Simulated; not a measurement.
# Optical response of a layer of TiSeS (model structure), part 2 of 2

Aim: how much light one layer of TiSeS (model structure) absorbs, and at which energies. The cell was made here by substitution or stacking, whether or not such a phase is known.

DFT, PBE, plane-wave PAW, default files, scalar-relativistic, independent-particle optical response without local fields.

So far: The starting structure; Relaxation.

**3. Ground state and bands**

The self-consistent density comes first; it also tells whether there is a gap, which decides the occupations and the need for a Drude term.

This step: DFT, PBE, plane-wave PAW, default files, scalar-relativistic, ground state.

File input.yaml:

```yaml
crystal:
  lattice:
    - [3.4689719767, 2.8e-09, 0.0]
    - [-1.7344859908, 3.0042178555, 0.0]
    - [0.0, 0.0, 29.6108840094]
  atoms:
    - { symbol: Se, position: [0.6666666667, 0.3333333333, 0.3693694669] }
    - { symbol: Ti, position: [0.0, 0.0, 0.3142761663] }
    - { symbol: S, position: [0.3333333333, 0.6666666667, 0.2689279564] }
  periodic: [true, true, false]
kpoints:
  mp_grid: { grid: [7, 7, 1] }
  band_path:
    path:
      - [0.0, 0.0, 0.0]
      - [0.5, 0.0, 0.0]
      - [0.33333333, 0.33333333, 0.0]
      - [0.0, 0.0, 0.0]
    npoints: 20
scf:
  occupations: { method: fermi_dirac, width: 0.05 }
  n_extra_bands: 7
hamiltonian:
  xc: pbe
  pseudopotentials: { kind: paw }
output:
  forces: true
  stress: true
  populations: true
  write_bands: true
  write_density: true
  write_potential: true
  elf: true
  volumetric_format: npy
```

Run with:

```sh
dft run input.yaml --threads 4 --pin off --max-ram 8192MiB --backend cpu --events-out ev --progress --plain --runs-dir out
```

Numbers of over 12 decimals in the logs are rounded to 6 here.

Output:

```text
[...]
Crystal: 3 atoms, lattice volume = 308.591 Å³
Basis set: ecut = 420 eV, 6021 PW (Γ), exchange–correlation on 48×48×400 points (8 copies of the dense FFT grid, shifted against one another)
Bands: 24, of which v1, the nominal top of the filled ones, is band 17 counted from 1 (16 counted from 0)
Symmetry: 6 space group operations
[...]
k-points: 8 of 49 (time reversal used)
[...]
SCF iter   1: F=—  HF=-8874.473978 eV  |F-HF|=—  |Δ(HF+E_count)|=         —  Δρ=1.67e-3  dr2=1.06e-1  ethr=1.77e-3  ⟨swp⟩=12.8  Hψ=1364  notcnv=0
[...]
SCF iter   7: F=-8874.465337 eV  HF=-8874.465337 eV  |F-HF|=1.68e-7  |Δ(HF+E_count)|=   1.48e-6  Δρ=3.51e-6  dr2=3.80e-8  ethr=2.94e-10  ⟨swp⟩=24.1  Hψ=1919  notcnv=0
SCF 1 converged in 7 iterations: F = -8874.465337 eV  dr2 = 3.80e-8
  Residual-converged pass: ⟨swp⟩=1.0  Hψ=224  notcnv=0  max |occ|·‖R‖ = 6.9e-9 eV (tolerance 1.0e-8 eV)  dr2=3.80e-8  dr2_onsite=2.56e-8  max |Δocc| = 6.2e-13
[...]
NSCF: frozen V_eff on 61 k-points
WARN: The input density's exchange-correlation potential varies sharply where the density is thin. Do not read a vacuum level from v_tot or v_xc, or from such a field of the output density. On a cell that repeats whose density bears no net charge and no dipole along the vacuum's axis use v_es (v_loc + v_h of the components); under efield.dipole_correction with no amplitude use v_es + v_field, which holds any external [...]
SCF converged after 7 iterations
Free energy (F): -8874.465337 eV
[...]
Internal energy: -8874.456943 eV  (E = F + TS)
E sigma→0 (E₀):  -8874.461140 eV
Entropy (-TS):   -0.008394 eV (-2.798 meV/atom)
Fermi energy:    -5.441647 eV
[...]
--- Forces (eV/Å), atoms counted from 1 ---
  atom   1  Se     0.00000000    -0.00000000     0.00471274
  atom   2  Ti    -0.00000000     0.00000000    -0.00315596
  atom   3  S     -0.00000000     0.00000000    -0.00146069
  max |Σ_I F_I| component: 9.61e-5 eV/Å
--- 2D stress c σ (N/m, compression-positive) ---
       -0.002475       0.000000       0.000000
       -0.000000      -0.002475       0.000000
        0.000000       0.000000       0.000000
  P = ½ c Tr σ = -0.0025 N/m
--- Band table (eV; the first three rows and the last of 8) ---
  k-point 0: bands = [... 13 lower, -8.1484, -7.0294, -5.1134, -5.1134, -5.0296, -5.0296, -4.4644, -1.9442, ... 3 higher]
  k-point 1: bands = [... 13 lower, -8.0996, -6.8242, -6.5404, -5.9400, -4.9077, -4.2830, -4.0705, -2.6418, ... 3 higher]
  k-point 2: bands = [... 13 lower, -8.5712, -8.0762, -6.7772, -6.4693, -5.2052, -4.0149, -3.8715, -2.5816, ... 3 higher]
  k-point 7: bands = [... 13 lower, -9.0002, -8.2200, -7.9603, -7.6206, -4.4396, -4.1033, -3.9043, -2.7452, ... 3 higher]
  the weakly bound empty levels are not read free of the cell's end (no_gap_told)
--- Löwdin populations: 3 sites ---
  site symbol       q [e]
     0     Se     16.2669
     1     Ti     11.2460
     2      S      6.3317
  spilling = 0.004570 (of n_electrons = 34.000000)
```

Elapsed: 9.9 s, on 4 threads of AMD EPYC 7R43, shared host; peak memory 0.77 GiB.

Reading the cycles: dr2 is the Hartree energy of the density residual (eV), the measure of convergence; HF is the Harris–Foulkes estimate of the energy, which meets the free energy F at convergence.

Numbers from this step:

| Item | Value |
| --- | --- |
| free energy | -8874.4653 eV |
| Fermi energy | -5.442 eV |
| electrons | 34 |
| symmetry operations | 6 |
| gap on the path | 0 eV |

There are states at the Fermi level within the smearing, so the occupations stay smeared and the carriers get a Drude term.

The electronic bands at the labelled points (eV, zero at the Fermi level; # counts the bands kept):

| point | #4 | #5 | #6 | #7 | #8 | #9 | #10 | #11 |
| --- | --- | --- | --- | --- | --- | --- | --- | --- |
| Γ | -2.71 | -1.59 | 0.33 | 0.33 | 0.41 | 0.41 | 0.98 | 3.50 |
| halfway | -2.78 | -2.63 | -1.20 | -0.94 | 0.32 | 1.41 | 1.53 | 2.72 |
| M | -2.86 | -2.74 | -2.01 | -1.16 | 0.01 | 1.37 | 1.73 | 3.40 |
| halfway | -3.08 | -2.76 | -2.25 | -2.07 | 0.66 | 1.43 | 1.59 | 2.85 |
| K | -4.00 | -2.77 | -2.47 | -2.35 | 1.08 | 1.36 | 1.50 | 2.84 |
| halfway | -3.12 | -2.62 | -1.73 | -1.18 | 0.67 | 1.19 | 1.69 | 2.66 |
| Γ | -2.71 | -1.59 | 0.33 | 0.33 | 0.41 | 0.41 | 0.98 | 3.50 |

Valence density in the ca plane at fractional y = 0.000, with atoms of Ti within 0.2 Å of it. It is the smooth field of the valence electrons, not physical close to the nuclei.

Values in units of 1e0 e/Å³, 5 rows by 16 columns, each cell a mean:
```
0.0 0.0 0.0 0.0 0.0 0.0 0.0 0.2 3.7 2.1 0.1 0.0 0.0 0.0 0.0 0.0
0.0 0.0 0.0 0.0 0.0 0.0 0.1 0.3 0.3 0.3 0.3 0.1 0.0 0.0 0.0 0.0
0.0 0.0 0.0 0.0 0.0 0.0 0.1 0.4 0.2 0.2 0.4 0.1 0.0 0.0 0.0 0.0
0.0 0.0 0.0 0.0 0.0 0.0 0.1 0.2 0.6 0.4 0.2 0.1 0.0 0.0 0.0 0.0
0.0 0.0 0.0 0.0 0.0 0.0 0.0 0.1 5.1 3.0 0.1 0.0 0.0 0.0 0.0 0.0
```
Atoms in or near the plane, at fractional coordinates: Ti at (0.31, 0.00).

ELF in the ca plane at fractional y = 0.000, with atoms of Ti within 0.2 Å of it. It is the smooth field of the valence electrons, not physical close to the nuclei.

Values, 5 rows by 16 columns, each cell a mean:
```
0.00 0.00 0.00 0.00 0.00 0.01 0.08 0.17 0.43 0.36 0.24 0.09 0.01 0.00 0.00 0.00
0.00 0.00 0.00 0.00 0.00 0.05 0.42 0.66 0.27 0.33 0.66 0.46 0.09 0.00 0.00 0.00
0.00 0.00 0.00 0.00 0.00 0.11 0.59 0.78 0.45 0.48 0.73 0.64 0.17 0.01 0.00 0.00
0.00 0.00 0.00 0.00 0.00 0.03 0.30 0.54 0.27 0.30 0.57 0.34 0.05 0.00 0.00 0.00
0.00 0.00 0.00 0.00 0.00 0.00 0.04 0.10 0.41 0.36 0.15 0.05 0.01 0.00 0.00 0.00
```
Atoms in or near the plane, at fractional coordinates: Ti at (0.31, 0.00).

**4. Spectrum**

The spectrum is a sum over vertical transitions between filled and empty bands at the fixed density, so many empty bands are needed.

This step: DFT, PBE, plane-wave PAW, default files, scalar-relativistic, independent-particle optical response without local fields.

input.yaml, the sections that differ from step 3:

```yaml
kpoints:
  mp_grid: { grid: [10, 10, 1] }
scf:
  occupations: { method: fermi_dirac, width: 0.05 }
output:
  optics:
    e_range: [0, 15]
    de: 0.05
    sigma: 0.1
    drude_damping: 0.1
    nscf_kmesh: { grid: [27, 27, 1] }
    bands: { spectra_wanted_up_to: 15 }
# crystal, hamiltonian: as in step 3
```

Output:

```text
[...]
Crystal: 3 atoms, lattice volume = 308.591 Å³
Basis set: ecut = 420 eV, 6021 PW (Γ)
Bands: 21, of which v1, the nominal top of the filled ones, is band 17 counted from 1 (16 counted from 0)
Symmetry: 6 space group operations
[...]
k-points: 14 of 100 (time reversal used)
[...]
SCF iter   1: F=—  HF=-8874.479168 eV  |F-HF|=—  |Δ(HF+E_count)|=         —  Δρ=1.77e-3  dr2=1.16e-1  ethr=1.77e-3  ⟨swp⟩=11.2  Hψ=1955  notcnv=0
[...]
SCF iter  11: F=-8874.469008 eV  HF=-8874.469008 eV  |F-HF|=8.55e-11  |Δ(HF+E_count)|=  8.19e-11  Δρ=2.78e-8  dr2=2.46e-12  ethr=1.00e-12  ⟨swp⟩=4.5  Hψ=1224  notcnv=0
SCF 1 converged in 11 iterations: F = -8874.469008 eV  dr2 = 2.46e-12
[...]
WARN: output.optics: on 6 of the rows wanted, those up to 15.000 eV, the energy-loss function is not bounded in the bands left out, and is left empty along some axis. In full: what the bands over the 80 summed would add to eps1, eps2 and the energy-loss function is held between a lower and an upper bound (5 Lanczos steps). eps1, eps2 and their loss function (loss_summed_bands) are given on every row as the summed ban [...]
SCF converged after 11 iterations
Free energy (F): -8874.469008 eV
[...]
Internal energy: -8874.463714 eV  (E = F + TS)
E sigma→0 (E₀):  -8874.466361 eV
Entropy (-TS):   -0.005294 eV (-1.765 meV/atom)
Fermi energy:    -5.462883 eV
[...]
--- Band table (eV; the first three rows and the last of 14) ---
  k-point 0: bands = [... 13 lower, -8.1443, -7.0209, -5.1011, -5.1011, -5.0293, -5.0293, -4.4643, -1.9395]
  k-point 1: bands = [... 13 lower, -8.1173, -6.7708, -6.1118, -5.6922, -4.8628, -4.4745, -4.1878, -2.3909]
  k-point 2: bands = [... 13 lower, -8.0711, -7.5635, -6.5336, -6.1983, -5.0103, -4.1016, -3.9715, -2.7904]
  k-point 13: bands = [... 13 lower, -9.1435, -8.2132, -7.9268, -7.6965, -4.4060, -4.0926, -3.9170, -2.6926]
  the weakly bound empty levels are not read free of the cell's end (no_gap_told)
```

It took 3.2 min on 4 threads; peak memory 3.2 GiB.

Read-outs, printed or worked out from the files:

| Item | Value |
| --- | --- |
| strongest absorbance peak | 1.261 eV |
| peak absorbance | 18.68 % |
| bands summed | 80 |
| spectra valid up to | 22.50 eV |
| program's estimate of the k-sum error in Im epsilon | 0.09 % |
| electrons in the f-sum | 18.47 |

The absorbance of the free sheet, E ∥ x or y has structure finer than the step of the table below, so its rows give means over 0.25 eV, whole bins alone (the curve runs from 0.3 to 15 eV). Peaks (eV: height): 1.250: 18.6, 3.850: 16.5, 5.500: 10.9, 7.650: 8.44, 10.100: 15.8.

Absorbance of the free sheet, E ∥ x or y against photon energy; means over each step:

| photon energy (eV) | absorbance of the free sheet, E ∥ x or y (%) |
| --- | --- |
| 0.50 | 1.80 |
| 0.75 | 4.33 |
| 1.00 | 6.77 |
| 1.25 | 15.8 |
| 1.50 | 8.62 |
| 1.75 | 4.52 |
| 2.00 | 3.56 |
| 2.25 | 4.10 |
| 2.50 | 6.29 |
| 2.75 | 6.28 |
| 3.00 | 5.87 |
| 3.25 | 7.43 |
| 3.50 | 8.21 |
| 3.75 | 12.7 |
| 4.00 | 13.8 |
| 4.25 | 12.9 |
| 4.50 | 13.0 |
| 4.75 | 12.6 |
| 5.00 | 9.59 |
| 5.25 | 6.91 |
| 5.50 | 9.61 |
| 5.75 | 6.83 |
| 6.00 | 5.52 |
| 6.25 | 4.40 |
| 6.50 | 4.28 |
| 6.75 | 2.84 |
| 7.00 | 3.29 |
| 7.25 | 4.36 |
| 7.50 | 6.59 |
| 7.75 | 7.57 |
| 8.00 | 5.96 |
| 8.25 | 6.16 |
| 8.50 | 7.76 |
| 8.75 | 11.0 |
| 9.00 | 10.9 |
| 9.25 | 11.1 |
| 9.50 | 11.3 |
| 9.75 | 11.4 |
| 10.00 | 13.8 |
| 10.25 | 14.1 |
| 10.50 | 13.2 |
| 10.75 | 11.7 |
| 11.00 | 10.5 |
| 11.25 | 9.90 |
| 11.50 | 10.2 |
| 11.75 | 9.14 |
| 12.00 | 9.05 |
| 12.25 | 9.84 |
| 12.50 | 9.41 |
| 12.75 | 8.10 |
| 13.00 | 7.50 |
| 13.25 | 7.39 |
| 13.50 | 8.10 |
| 13.75 | 7.45 |
| 14.00 | 6.29 |
| 14.25 | 5.99 |
| 14.50 | 5.04 |
| 14.75 | 5.12 |

The Im polarisability per area, E ∥ x or y has structure finer than the step of the table below, so its rows give means over 0.5 eV, whole bins alone (the curve runs from 0.3 to 15 eV). Peaks (eV: height): 1.25: 29.1, 3.85: 8.14.

Table of Im polarisability per area, E ∥ x or y by photon energy; means over each step:

| photon energy (eV) | Im polarisability per area, E ∥ x or y (Å) |
| --- | --- |
| 1.0 | 14.1 |
| 1.5 | 12.4 |
| 2.0 | 3.07 |
| 2.5 | 3.89 |
| 3.0 | 3.38 |
| 3.5 | 4.33 |
| 4.0 | 6.38 |
| 4.5 | 5.28 |
| 5.0 | 3.41 |
| 5.5 | 2.62 |
| 6.0 | 1.56 |
| 6.5 | 0.980 |
| 7.0 | 0.776 |
| 7.5 | 1.46 |
| 8.0 | 1.31 |
| 8.5 | 1.65 |
| 9.0 | 2.15 |
| 9.5 | 2.10 |
| 10.0 | 2.48 |
| 10.5 | 2.26 |
| 11.0 | 1.72 |
| 11.5 | 1.48 |
| 12.0 | 1.31 |
| 12.5 | 1.31 |
| 13.0 | 0.995 |
| 13.5 | 0.987 |
| 14.0 | 0.788 |
| 14.5 | 0.597 |

Table of Re polarisability per area, E ∥ x or y by photon energy:

| photon energy (eV) | Re polarisability per area, E ∥ x or y (Å) |
| --- | --- |
| 0.5 | 5.84 |
| 1.0 | 11.6 |
| 1.5 | -7.63 |
| 2.0 | -0.471 |
| 2.5 | 2.32 |
| 3.0 | 1.53 |
| 3.5 | 1.91 |
| 4.0 | -0.779 |
| 4.5 | -1.11 |
| 5.0 | -2.81 |
| 5.5 | -1.44 |
| 6.0 | -1.59 |
| 6.5 | -0.847 |
| 7.0 | 0.0118 |
| 7.5 | 0.665 |
| 8.0 | 0.0943 |
| 8.5 | 0.872 |
| 9.0 | 0.102 |
| 9.5 | -0.0802 |
| 10.0 | 0.199 |
| 10.5 | -1.01 |
| 11.0 | -1.04 |
| 11.5 | -0.946 |
| 12.0 | -1.02 |
| 12.5 | -1.20 |
| 13.0 | -1.11 |
| 13.5 | -1.04 |
| 14.0 | -1.17 |
| 14.5 | -1.07 |
| 15.0 | -1.04 |

**5. Results**

- gap on the path: 0 eV
- strongest absorbance peak: 1.26 eV
- peak absorbance: 18.7 %

**Reading.** At this level (PBE, independent particles) the TiSeS sheet is metallic or nearly so and absorbs 4.1 % of green light at normal incidence. In the base run the highest peak of the absorbance, the carriers’ rise at the lowest energies apart, is 18.7 % of normally incident light, at 1.26 eV (E ∥ x, up to 15 eV). The carriers' damping of 0.1 eV is typed, not computed; it shapes the response at the lowest energies. The run has no spin polarisation; magnetic order or correlation, untested here, could change the spectrum. In the base run the cell is 29.6 Å high, and the in-plane polarisability is (ε − 1) times that height over 4π; a run in another cell uses its own height. The Fermi-Dirac width of 0.05 eV acts as an electron temperature of 580 K in the carriers' term.

[Logs are printed without paths, hosts, clocks, repeated set-up lines and the standing remarks that a program may print on its own settings, such as how far it seeks lower states.]

[Hosts, paths, dates, database ids (printed as entryN), source tags and the programs' standing remarks are cut or masked in the printed files.]
